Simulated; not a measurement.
## Sc3InN (Pm-3m): vibrational entropy S against temperature, fitted and tested on a withheld row

System: Sc3InN (Pm-3m), 3 Sc, 1 In and 1 N in the cell. Cell as run: a = 4.416, b = 4.416, c = 4.416 Å, angles 90.0, 90.0, 90.0°, 5 atoms. From the study “Sc3InN (Pm-3m): phonons and vibrational spectra”.

Method: DFT PBEsol, scalar-relativistic, plane waves, PAW; PAW set soft_1. Settings shared by all rows: cutoff 420 eV, 8×8×8 k-mesh, 4×4×4 q-mesh, Methfessel-Paxton occupations, smearing width 0.2 eV, PAW set soft 1. The phonon runs are without spin polarisation, although the cell has an odd electron count. These are harmonic frequencies at zero temperature: anharmonic shifts, linewidths and thermal expansion are left out.

Harmonic thermodynamic functions per atom, from the density of states. Interpolated from a 4×4×4 q mesh.

The table, with one value held back:

```tsv
temperature (K)	vibrational entropy S (J/mol-atom/K)
0	0.00
50	1.39
100	6.47
200	17.06
300	25.34
400	31.79
500	37.00
600	41.35
700	?
800	48.33
900	51.21
1000	53.80
```

**Question.** Fit the rows given and predict the vibrational entropy S at temperature = 700 K.

**Law.** At high temperature the harmonic entropy is S = 3R [ln(T/θ₀) + 1] + b/T², with kθ₀ the geometric mean of ħω, so S − 3R ln T is a straight line in 1/T² (3R = 24.943 J/(mol K), T in K). Only rows from 300 K up are used. In symbols, S − 3R ln T = c0 + c1 (10⁴/T²), with vibrational entropy S in J/mol-atom/K.

**Fit.** Least squares on 7 rows: the means are 0.0399084 for 10⁴/T² and -118.027 for S − 3R ln T; the sums about the means are Sxx = 0.00797109 and Sxy = 0.124099. So c1 = Sxy/Sxx = 15.5686 and c0 = -118.027 − c1 × 0.0399084 = -118.648.

```tsv
temperature (K)	10⁴/T²	S − 3R ln T	computed	fit	computed − fit
300	0.11111	-116.9317	25.34	25.354	-0.014
400	0.0625	-117.6575	31.79	31.773	0.017
500	0.04	-118.0135	37.00	36.988	0.012
600	0.027778	-118.2112	41.35	41.346	0.004
800	0.015625	-118.4069	48.33	48.332	-0.002
900	0.012346	-118.4649	51.21	51.219	-0.009
1000	0.01	-118.5029	53.80	53.811	-0.011
```

The intercept is 3R (1 − ln θ₀), so θ₀ = exp(1 − c0/3R) = 316 K, or 220 cm⁻¹.

**Prediction.** At temperature = 700 K, 10⁴/T² = 0.020408, the fit gives S − 3R ln T = -118.3303, so the law predicts 45.076 J/mol-atom/K. The computed value is 45.08 J/mol-atom/K, within one unit of its last digit of the prediction. The row lies between fitted rows, so this is an interpolation.

Run time: 17 min on 4 threads of Arm Neoverse V2, shared host (DFPT phonons, PBEsol, Sc3InN, 5 atoms, k-mesh 8×8×8, cutoff 420 eV, q-mesh 4×4×4).

[Logs are printed without paths, hosts, clocks, repeated set-up lines and the standing remarks that a program may print on its own settings, such as how far it seeks lower states.]

[Hosts, paths, dates, database ids (printed as entryN), source tags and the programs' standing remarks are cut or masked in the printed files.]
